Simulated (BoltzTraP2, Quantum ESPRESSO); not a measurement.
# Carriers in ZnO (zincite)

Wanted: the gap, valleys, effective masses and constant-relaxation-time transport of ZnO (zincite).

Program: Quantum ESPRESSO 7.5. Level of theory: DFT PBE, scalar-relativistic, plane waves, PseudoDojo norm-conserving pseudopotentials. Results are calculated unless marked as measured.

Experimental background.

For ZnO, wurtzite (bulk crystal), “Band structure of ZnO from resonant x-ray emission spectroscopy” (2008, arxiv:0805.4641) quotes earlier work: band gap (fundamental direct gap at Gamma, experimental literature value) 3.4 eV [Rounded literature value quoted in passing for comparison with theory; sample, method and …].

### Step 1. Starting point

The structure is hexagonal, space group P6_3mc (No. 186). The conventional cell has a = 3.249 Å, b = 3.249 Å, c = 5.206 Å, α = 90.00°, β = 90.00°, γ = 120.00°. Nearest to Zn lie 4 O at 1.97 to 1.98 Å. Nearest to O lie 4 Zn at 1.97 to 1.98 Å. Farther neighbours and most contacts between anions are not listed.

### Step 2. A first look on a coarse mesh

A cheap first run: it tells metal from semiconductor and sets the mesh and the occupations of what follows.

probe.in reads:

```
&control
   calculation = 'scf'
   prefix = 'x'
   outdir = './tmp'
   pseudo_dir = './pseudo'
   tprnfor = .true.
   tstress = .true.
   verbosity = 'high'
/
&system
   ibrav = 0
   nat = 4
   ntyp = 2
   ecutwfc = 84.0
   occupations = 'smearing'
   smearing = 'gaussian'
   degauss = 0.01
/
&electrons
   conv_thr = 1.0d-07
   mixing_beta = 0.7
   electron_maxstep = 100
/
ATOMIC_SPECIES
 Zn     65.3800  Zn.upf
 O      15.9990  O.upf
CELL_PARAMETERS angstrom
     3.249308000    0.000000000    0.000000000
    -1.624654000    2.813983000    0.000000000
     0.000000000    0.000000000    5.205709000
ATOMIC_POSITIONS crystal
 Zn     0.333333000   0.666667000   0.500000000
 Zn     0.666667000   0.333333000   0.000000000
 O      0.666667000   0.333333000   0.379010000
 O      0.333333000   0.666667000   0.879010000
K_POINTS automatic
 6 6 4 0 0 0
```

On the command line:

```console
OMP_NUM_THREADS=1 mpirun -n 8 pw.x -nk 8 -in probe.in > probe.out
```

The log of the run:

```text
Program PWSCF v.7.5

     This program is part of the open-source Quantum ESPRESSO suite
     for quantum simulation of materials; please cite
         "P. Giannozzi et al., J. Phys.:Condens. Matter 21 395502 (2009);
         "P. Giannozzi et al., J. Phys.:Condens. Matter 29 465901 (2017);
         "P. Giannozzi et al., J. Chem. Phys. 152 154105 (2020);
     in publications or presentations arising from this work. More details at

     Message from routine setup:
     using ibrav=0 with symmetry is DISCOURAGED, use correct ibrav instead

     G-vector sticks info
     --------------------
     sticks:   dense  smooth     PW     G-vecs:    dense   smooth      PW
     Sum         859     859    253                33327    33327    5323

     Using Slab Decomposition

     bravais-lattice index     =            0
     lattice parameter (alat)  =       6.1403  a.u.
     unit-cell volume          =     321.2098 (a.u.)^3
     number of atoms/cell      =            4
     number of atomic types    =            2
     number of electrons       =        52.00
     number of Kohn-Sham states=           31
     kinetic-energy cutoff     =      84.0000  Ry
     charge density cutoff     =     336.0000  Ry
     scf convergence threshold =      1.0E-07
     mixing beta               =       0.7000
     number of iterations used =            8  plain     mixing
     Exchange-correlation= PBE
                           (   1   4   3   4   0   0   0)

     celldm(1)=   6.140302  celldm(2)=   0.000000  celldm(3)=   0.000000
     celldm(4)=   0.000000  celldm(5)=   0.000000  celldm(6)=   0.000000

     crystal axes: (cart. coord. in units of alat)
               a(1) = (   1.000000   0.000000   0.000000 )
               a(2) = (  -0.500000   0.866025   0.000000 )
               a(3) = (   0.000000   0.000000   1.602098 )

     reciprocal axes: (cart. coord. in units 2 pi/alat)
               b(1) = (  1.000000  0.577350 -0.000000 )
               b(2) = (  0.000000  1.154701  0.000000 )
               b(3) = (  0.000000 -0.000000  0.624182 )

     PseudoPot. # 1 for Zn read from file:
     ./pseudo/Zn.upf
     Pseudo is Norm-conserving + core correction, Zval = 20.0
     Using radial grid of 1326 points,  6 beta functions with:
                l(1) =   0
                l(2) =   0
                l(3) =   1
                l(4) =   1
                l(5) =   2
                l(6) =   2

     PseudoPot. # 2 for O  read from file:
     ./pseudo/O.upf
     Pseudo is Norm-conserving + core correction, Zval =  6.0
     Using radial grid of  936 points,  5 beta functions with:
                l(1) =   0
                l(2) =   0
                l(3) =   1
                l(4) =   1
                l(5) =   2

     atomic species   valence    mass     pseudopotential
     Zn               20.00    65.38000     Zn( 1.00)
     O                 6.00    15.99900     O ( 1.00)

     12 Sym. Ops. (no inversion) found ( 6 have fractional translation)

                                    s                        frac. trans.

      isym =  1     identity

 cryst.   s( 1) = (     1          0          0      )
                  (     0          1          0      )
                  (     0          0          1      )

 cart.    s( 1) = (  1.0000000  0.0000000  0.0000000 )
                  (  0.0000000  1.0000000  0.0000000 )
                  (  0.0000000  0.0000000  1.0000000 )

      isym =  2     180 deg rotation - cart. axis [0,0,1]

 cryst.   s( 2) = (    -1          0          0      )    f =(  0.0000000 )
                  (     0         -1          0      )       (  0.0000000 )
                  (     0          0          1      )       (  0.5000000 )

 cart.    s( 2) = ( -1.0000000  0.0000000  0.0000000 )    f =(  0.0000000 )
                  (  0.0000000 -1.0000000  0.0000000 )       (  0.0000000 )
                  (  0.0000000  0.0000000  1.0000000 )       (  0.8010489 )

      isym =  3      60 deg rotation - cryst. axis [0,0,1]

 cryst.   s( 3) = (     1          1          0      )    f =(  0.0000010 )
                  (    -1          0          0      )       (  0.0000000 )
                  (     0          0          1      )       (  0.5000000 )

 cart.    s( 3) = (  0.5000000 -0.8660255  0.0000000 )    f =(  0.0000010 )
                  (  0.8660253  0.5000000  0.0000000 )       (  0.0000000 )
                  (  0.0000000  0.0000000  1.0000000 )       (  0.8010489 )

      isym =  4      60 deg rotation - cryst. axis [0,0,-1]

 cryst.   s( 4) = (     0         -1          0      )    f =(  0.0000000 )
                  (     1          1          0      )       ( -0.0000010 )
                  (     0          0          1      )       (  0.5000000 )

 cart.    s( 4) = (  0.5000000  0.8660255  0.0000000 )    f =(  0.0000005 )
                  ( -0.8660253  0.5000000  0.0000000 )       ( -0.0000009 )
                  (  0.0000000  0.0000000  1.0000000 )       (  0.8010489 )

      isym =  5     120 deg rotation - cryst. axis [0,0,1]

 cryst.   s( 5) = (     0          1          0      )
                  (    -1         -1          0      )
                  (     0          0          1      )

 cart.    s( 5) = ( -0.5000000 -0.8660255  0.0000000 )
                  (  0.8660253 -0.5000000  0.0000000 )
                  (  0.0000000  0.0000000  1.0000000 )

      isym =  6     120 deg rotation - cryst. axis [0,0,-1]

 cryst.   s( 6) = (    -1         -1          0      )
                  (     1          0          0      )
                  (     0          0          1      )

 cart.    s( 6) = ( -0.5000000  0.8660255  0.0000000 )
                  ( -0.8660253 -0.5000000  0.0000000 )
                  (  0.0000000  0.0000000  1.0000000 )

      isym =  7     inv. 180 deg rotation - cart. axis [0,1,0]

 cryst.   s( 7) = (     1          0          0      )    f =(  0.0000010 )
                  (    -1         -1          0      )       (  0.0000000 )
                  (     0          0          1      )       (  0.5000000 )

 cart.    s( 7) = (  1.0000000  0.0000000  0.0000000 )    f =(  0.0000010 )
                  (  0.0000000 -1.0000000  0.0000000 )       (  0.0000000 )
                  (  0.0000000  0.0000000  1.0000000 )       (  0.8010489 )

      isym =  8     inv. 180 deg rotation - cart. axis [1,0,0]

 cryst.   s( 8) = (    -1          0          0      )
                  (     1          1          0      )
                  (     0          0          1      )

 cart.    s( 8) = ( -1.0000000  0.0000000  0.0000000 )
                  (  0.0000000  1.0000000  0.0000000 )
[...]
-113.7586-113.7585 -67.9480 -67.9480 -67.9463 -67.9463 -67.9458 -67.9458
[...]
occupation numbers
[...]
k = 0.1667 0.4811 0.0000 (  4201 PWs)   bands (ev):

  -113.7585-113.7584 -67.9482 -67.9474 -67.9472 -67.9470 -67.9465 -67.9458
[...]
occupation numbers
[...]
k = 0.1667 0.4811 0.1560 (  4190 PWs)   bands (ev):

  -113.7585-113.7585 -67.9484 -67.9478 -67.9470 -67.9467 -67.9463 -67.9459
[...]
occupation numbers
[...]
k = 0.1667 0.4811-0.3121 (  4180 PWs)   bands (ev):

  -113.7585-113.7585 -67.9483 -67.9483 -67.9467 -67.9466 -67.9461 -67.9461
[...]
8.4341   8.4342  16.0259  16.0260  18.3562  18.3562  20.0236

     occupation numbers
[...]
1.0000   1.0000   0.0000   0.0000   0.0000   0.0000   0.0000

          k = 0.3333 0.5774 0.0000 (  4221 PWs)   bands (ev):

  -113.7585-113.7584 -67.9477 -67.9476 -67.9472 -67.9470 -67.9469 -67.9463
[...]
7.7837   7.9953  17.4269  17.4270  17.4361  17.8662  20.5670

     occupation numbers
[...]
1.0000   1.0000   0.0000   0.0000   0.0000   0.0000   0.0000

          k = 0.3333 0.5774 0.1560 (  4188 PWs)   bands (ev):

  -113.7585-113.7584 -67.9480 -67.9480 -67.9471 -67.9466 -67.9466 -67.9464
[...]
8.1384   8.1385  17.5289  17.5290  17.5537  17.8406  19.5013

     occupation numbers
     1.0000   1.0000   1.0000   1.0000   1.0000   1.0000   1.0000   1.0000
     1.0000   1.0000   1.0000   1.0000   1.0000   1.0000   1.0000   1.0000
     1.0000   1.0000   1.0000   1.0000   1.0000   1.0000   1.0000   1.0000
     1.0000   1.0000   0.0000   0.0000   0.0000   0.0000   0.0000

          k = 0.3333 0.5774-0.3121 (  4194 PWs)   bands (ev):

  -113.7585-113.7584 -67.9483 -67.9483 -67.9468 -67.9467 -67.9463 -67.9463
    -7.4371  -7.4370   3.9686   3.9686   4.2016   4.2016   4.7374   4.7374
     5.1339   5.1340   5.6527   5.6527   5.9804   5.9804   7.0204   7.0205
     8.4749   8.4749  17.7401  17.7401  17.7808  17.7809  18.5536

     occupation numbers
     1.0000   1.0000   1.0000   1.0000   1.0000   1.0000   1.0000   1.0000
     1.0000   1.0000   1.0000   1.0000   1.0000   1.0000   1.0000   1.0000
     1.0000   1.0000   1.0000   1.0000   1.0000   1.0000   1.0000   1.0000
     1.0000   1.0000   0.0000   0.0000   0.0000   0.0000   0.0000

     the Fermi energy is    10.1295 ev

!    total energy              =    -902.41750326 Ry
     estimated scf accuracy    <          7.0E-09 Ry
     smearing contrib. (-TS)   =      -0.00000000 Ry
     internal energy E=F+TS    =    -902.41750325 Ry

     The total energy is F=E-TS. E is the sum of the following terms:
     one-electron contribution =    -614.62104500 Ry
     hartree contribution      =     326.44839345 Ry
     xc contribution           =    -106.81870037 Ry
     ewald contribution        =    -507.42615134 Ry

     convergence has been achieved in   9 iterations

     Forces acting on atoms (cartesian axes, Ry/au):

     atom    1 type  1   force =     0.00000000    0.00000000   -0.00284792
     atom    2 type  1   force =    -0.00000000    0.00000000   -0.00284792
     atom    3 type  2   force =     0.00000000    0.00000000    0.00284792
     atom    4 type  2   force =     0.00000000    0.00000000    0.00284792
     The non-local contrib.  to forces
     atom    1 type  1   force =    -0.00000000    0.00000000   -0.02939559
     atom    2 type  1   force =     0.00000000    0.00000000   -0.02939559
     atom    3 type  2   force =     0.00000000   -0.00000000   -0.01165559
     atom    4 type  2   force =    -0.00000000   -0.00000000   -0.01165559
     The ionic contribution  to forces
     atom    1 type  1   force =     0.00006179   -0.00003911   -0.16216240
     atom    2 type  1   force =    -0.00006179    0.00003911   -0.16216240
     atom    3 type  2   force =    -0.00005306    0.00003335    0.16216240
     atom    4 type  2   force =     0.00005306   -0.00003335    0.16216240
     The local contribution  to forces
     atom    1 type  1   force =     0.00072065   -0.00041321    0.18746026
     atom    2 type  1   force =    -0.00216195    0.00124535    0.18740032
     atom    3 type  2   force =    -0.00013182    0.00007393   -0.14788349
     atom    4 type  2   force =     0.00004394   -0.00002319   -0.14796029
     The core correction contribution to forces
[...]
The Hubbard contrib.    to forces
     atom    1 type  1   force =     0.00000000    0.00000000    0.00000000
     atom    2 type  1   force =     0.00000000    0.00000000    0.00000000
     atom    3 type  2   force =     0.00000000    0.00000000    0.00000000
     atom    4 type  2   force =     0.00000000    0.00000000    0.00000000
     The SCF correction term to forces
     atom    1 type  1   force =    -0.00000003    0.00000002    0.00001564
     atom    2 type  1   force =     0.00000009   -0.00000005    0.00001564
     atom    3 type  2   force =     0.00000001   -0.00000000    0.00000352
     atom    4 type  2   force =    -0.00000000    0.00000000    0.00000352

     Total force =     0.005696     Total SCF correction =     0.000023

     Computing stress (Cartesian axis) and pressure

          total   stress  (Ry/bohr**3)                   (kbar)     P=       49.08
   0.00030849  -0.00000000   0.00000000           45.38       -0.00        0.00
   0.00000000   0.00030849   0.00000000            0.00       45.38        0.00
  -0.00000000  -0.00000000   0.00038388           -0.00       -0.00       56.47

     kinetic stress (kbar) 126767.27      0.00     -0.00
                                0.00 126767.29      0.00
                               -0.00      0.00 126811.75

     local   stress (kbar) -17584.52     -0.15      0.00
                               -0.15 -17584.68     -0.00
                                0.00     -0.00 -23610.42

     nonloc. stress (kbar) -64595.74      0.00      0.00
                                0.00 -64595.75     -0.00
                                0.00     -0.00 -64614.75

     hartree stress (kbar)  48928.08     -0.00     -0.00
                               -0.00  48928.07     -0.00
                               -0.00     -0.00  51648.04

     exc-cor stress (kbar)  -6803.20      0.00     -0.00
                                0.00  -6803.20      0.00
                               -0.00      0.00  -6802.41

     corecor stress (kbar)  -8107.22     -0.00      0.00
                               -0.00  -8107.22     -0.00
                                0.00     -0.00  -8107.25

     ewald   stress (kbar) -78559.32      0.18     -0.00
                                0.18 -78559.11      0.00
                               -0.00      0.00 -75268.49

     hubbard stress (kbar)      0.00      0.00      0.00
                                0.00      0.00      0.00
                                0.00      0.00      0.00

     DFT-D   stress (kbar)      0.00      0.00      0.00
[...]
XDM     stress (kbar)      0.00      0.00      0.00
[...]
dft-nl  stress (kbar)      0.00      0.00      0.00
                                0.00      0.00      0.00
                                0.00      0.00      0.00

     TS-vdW  stress (kbar)      0.00      0.00      0.00
                                0.00      0.00      0.00
                                0.00      0.00      0.00

     MDB     stress (kbar)      0.00      0.00      0.00
                                0.00      0.00      0.00
                                0.00      0.00      0.00

     3D-RISM stress (kbar)      0.00      0.00      0.00
                                0.00      0.00      0.00
                                0.00      0.00      0.00

     Writing all to output data dir ./tmp/x.save/ :
     XML data file, charge density, pseudopotentials, collected wavefunctions

   JOB DONE.
```

Wall time 12 s (8 MPI ranks of Arm Neoverse N1, shared host); peak memory 0.08 GiB.

A gap read on the k-mesh alone can miss the band edges.

Numbers from this step:

```yaml
free_energy: -12278.0156 eV
energy_per_atom: -3069.5039 eV
volume_per_atom: 11.90 Å³
pressure: 4.908 GPa
gap_on_the_ground_state_mesh: 0.8708 eV
```

Force by atom:

```tsv
atom	x (eV/Å)	y (eV/Å)	z (eV/Å)	size
Zn1	0.0000	0.0000	-0.0732	0.0732
Zn2	0.0000	0.0000	-0.0732	0.0732
O3	0.0000	0.0000	0.0732	0.0732
O4	0.0000	0.0000	0.0732	0.0732
```

The cell starts compressed (4.9 GPa), and the mesh shows a gap of 0.87 eV.

(Part 1 of 4 ends here.)

[Launcher and loader lines and one remark on files are left out of these logs.]

[Logs are printed without paths, hosts, clocks, repeated set-up lines and the standing remarks that a program may print on its own settings, such as how far it seeks lower states.]

[Hosts, paths, dates, database ids (printed as entryN), source tags and the programs' standing remarks are cut or masked in the printed files.]
